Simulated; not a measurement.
# ZnS (F-43m): modes against uniaxial strain along [001], part 3 of 3

Wanted: the shifts of the zone-centre modes of ZnS (F-43m) with strain.

DFT LDA, scalar-relativistic, plane waves, PAW; PAW set soft_1.

So far, highest optical mode at the zone centre (no LO-TO term) (cm⁻¹): step 4 (zone-centre response at rest) 291; step 6 (strain 4 %) 290.

The database entry behind the starting cell differs from later determinations by our own check (about 0.1 % short), so it need not match the best structure at ambient conditions.

**8. Modes of this member: uniaxial strain of -4 % along [001]**

The zone-centre modes follow for uniaxial strain of -4 % along [001], with the response to a field.

Input file input.yaml:

```yaml
crystal:
  lattice:
    - [0.0, 2.689765445, 2.5424234629]
    - [2.689765445, 0.0, 2.5424234629]
    - [2.689765445, 2.689765445, 0.0]
  atoms:
    - { symbol: S, position: [0.0, 0.0, 0.0] }
    - { symbol: Zn, position: [0.75, 0.75, 0.75] }
kpoints:
  mp_grid: { grid: [12, 12, 12] }
hamiltonian:
  xc: lda
  pseudopotentials: { kind: paw, paw: { folder: soft_1 }, xc_functional: pbe }
scf:
  occupations: { method: fixed }
output:
  eigenvalues: true
phonons:
  method: dfpt
  dielectric: true
  rigid_motions: translations
```

Started as:

```
$ dft run input.yaml --threads 4 --pin off --max-ram 10240MiB --backend cpu --events-out ev --progress --plain --runs-dir out
```

Numbers of over 12 decimals in the logs are rounded to 6 here.

The program printed:

```text
[...]
Crystal: 2 atoms, lattice volume = 36.788 Å³
Basis set: ecut = 420 eV, 717 PW (Γ), exchange–correlation on 54×54×54 points (8 copies of the dense FFT grid, shifted against one another)
Bands: 13, of which v1, the nominal top of the filled ones, is band 9 counted from 1 (8 counted from 0)
Symmetry: 8 space group operations
k-points: 868 of 1728 (irreducible under 1 space group operation, time reversal used)
[...]
optical modes at Γ + LO–TO along q̂ = [1.0000, 0.0000, 0.0000]:
      ω (cm⁻¹)  modes    IR ((D/Å)²/amu)
[...]
optical modes at Γ + LO–TO along q̂ = [0.0000, 1.0000, 0.0000]:
      ω (cm⁻¹)  modes    IR ((D/Å)²/amu)
[...]
297.23      1             4.0277
        354.35      1             4.0277
  optical modes at Γ + LO–TO along q̂ = [0.0000, 0.0000, 1.0000]:
      ω (cm⁻¹)  modes    IR ((D/Å)²/amu)
        297.23      2             8.0555
        341.47      1             3.4637
[key lines of the parts left out:]
SCF converged after 9 iterations
Free energy (F): -4117.431572 eV
Fermi energy:    6.555562 eV
```

Run time: 1.9 min. Hardware: 4 threads of Arm Neoverse V1, shared host; peak memory 1.7 GiB; 7.3 min of CPU time.

This step gave:

```yaml
sum_rule_residual_before_enforcement: 3.31e-4 eV/Å²
miss_of_the_charge_sum_rule: 1.79e-4 e
estimated_error_of_the_dielectric_tensor: 0.01639
estimated_error_of_the_born_charges: 0.01267 e
highest_optical_mode_at_the_zone_centre_no_lo_to_term: 297.2 cm⁻¹
lowest_optical_zone_centre_mode: 288.7 cm⁻¹
mean_high_frequency_dielectric_constant: 6.197
largest_born_charge_third_of_the_trace: -1.891 e
mean_static_dielectric_constant: 8.762
top_of_the_zone_centre_spectrum_with_the_field: 354.4 cm⁻¹
```

Without the LO-TO term. Patterns of degenerate modes are one choice out of their space. The modes at Γ (shares of kinetic energy by element, %):

```csv
mode,frequency (cm⁻¹),symmetry,S %,Zn %
1,0.0,acoustic,33,67
2,0.0,acoustic,33,67
3,0.0,acoustic,33,67
4,288.7,B2,67,33
5,297.2,E,67,33
6,297.2,E,67,33
```

Transverse modes. Lines of the infrared spectrum (strongest = 100):

```csv
position (cm⁻¹),label,relative intensity
289,B2,43
297,E,100
```

Without the LO-TO term the lowest optical mode is real, 289 cm⁻¹, and the highest lies at 297.2 cm⁻¹.

For the highest optical mode at the zone centre (no LO-TO term), step 4 gave 291 cm⁻¹; this run, with strain -4 %, gives 297 cm⁻¹ (+2 %).

**9. The series together**

The members are set side by side, also those not shown above.

Stress is positive in compression; energies are extrapolated to zero smearing, and E0 is that at rest; the axis is the direction of the strain; the edges not held and the atoms are relaxed in each cell. State of the crystal along the series:

```csv
strain (%),stress along the axis (GPa),free strain along [100] (%),free strain along [010] (%),E - E0 (meV/atom),gap on mesh (eV),ε∞ along the axis,"ε∞ across the axis, mean",ε0 along the axis,"ε0 across the axis, mean","largest Born charge in size, a third of the trace (e)","top mode with the field, highest of q along x, y and z (cm⁻¹)"
-4,2.268,1.563,1.563,5.539,2.031,6.041,6.275,8.45,8.918,1.891,354.4
-3,1.746,1.162,1.162,3.149,2.052,6.07,6.245,8.525,8.876,1.891,352.7
-2,1.194,0.7662,0.7662,1.412,2.074,6.102,6.219,8.608,8.842,1.893,350.9
-1,0.6128,0.377,0.377,0.3529,2.097,6.137,6.195,8.699,8.816,1.895,349.1
0,-0.005863,0,0,0,2.119,6.175,6.175,8.8,8.8,1.898,347.1
1,-0.6381,-0.3812,-0.3812,0.3651,2.091,6.217,6.158,8.908,8.79,1.902,348.2
2,-1.305,-0.7502,-0.7502,1.478,2.06,6.261,6.144,9.026,8.789,1.907,349.1
3,-2,-1.112,-1.112,3.359,2.027,6.309,6.134,9.153,8.796,1.912,349.8
4,-2.72,-1.467,-1.467,6.024,1.993,6.36,6.127,9.29,8.812,1.918,350.4
```

Without the LO-TO term; optical modes are counted from below at rest and tracked from member to member by their patterns, and modes that stay within 0.3 cm⁻¹ of each other stand once; labels, where given, are those at rest; the edges not held and the atoms are relaxed in each cell. Optical modes along the series:

```csv
strain (%),"optical mode 1 T2, doublet (cm⁻¹)","optical mode 2 T2, singlet (cm⁻¹)"
-4,297.2,288.7
-3,295.8,289.5
-2,294.3,290.1
-1,292.6,290.5
0,290.7,290.7
1,288.8,290.9
2,286.7,290.7
3,284.5,290.4
4,282.1,289.9
```

Value and slope at zero strain of a cubic (a lower polynomial where under five rows exist) through the rows within 2 % of rest. Slopes at rest:

```csv
mode,frequency (cm⁻¹),shift per percent of strain (cm⁻¹),shift per GPa of compressive stress (cm⁻¹)
"optical mode 1 T2, doublet",290.7,-1.91,3.05
"optical mode 2 T2, singlet",290.8,0.16,-0.26
```

**10. Outcome**

- members: 9
- highest optical mode at the zone centre (no LO-TO term), at rest: 290.7 cm⁻¹
- Young’s modulus along [001]: 62.6 GPa
- optical mode 1 T2, doublet, shift per percent: -1.91 cm⁻¹
- optical mode 2 T2, singlet, shift per percent: 0.16 cm⁻¹

**Reading.** The stress changes by 0.63 GPa for each percent, a Young’s modulus of 63 GPa along [001]. For each percent the free edge responds with -0.38 %. The strain lowers the symmetry: the level at 290.7 cm⁻¹ splits, into 297.2 and 288.7 cm⁻¹ at -4 %. Within 2 % of rest optical mode 2 T2, singlet bends away from a straight line, so a single slope holds only near rest. The fastest shift in the table of slopes is -1.9 cm⁻¹ for each percent (optical mode 1 T2, doublet), or 3.0 cm⁻¹ for each GPa of compressive stress. For small strain, the measured shift of a line that Raman or infrared light can see, divided by its slope, estimates the stress, if the state of stress is of this kind. For infrared-active modes these slopes hold for the transverse lines; longitudinal ones carry the field and shift otherwise. These are harmonic frequencies at zero temperature: anharmonic shifts, linewidths and thermal expansion are left out. The PAW files were made for PBE; the program adapts parts of them to the functional of the run, but their partial waves stay those of PBE, an approximation that was not tested in this session. Only the zone centre was solved, so an instability at another wavevector cannot show here.

[Logs are printed without paths, hosts, clocks, repeated set-up lines and the standing remarks that a program may print on its own settings, such as how far it seeks lower states.]

[Hosts, paths, dates, database ids (printed as entryN), source tags and the programs' standing remarks are cut or masked in the printed files.]
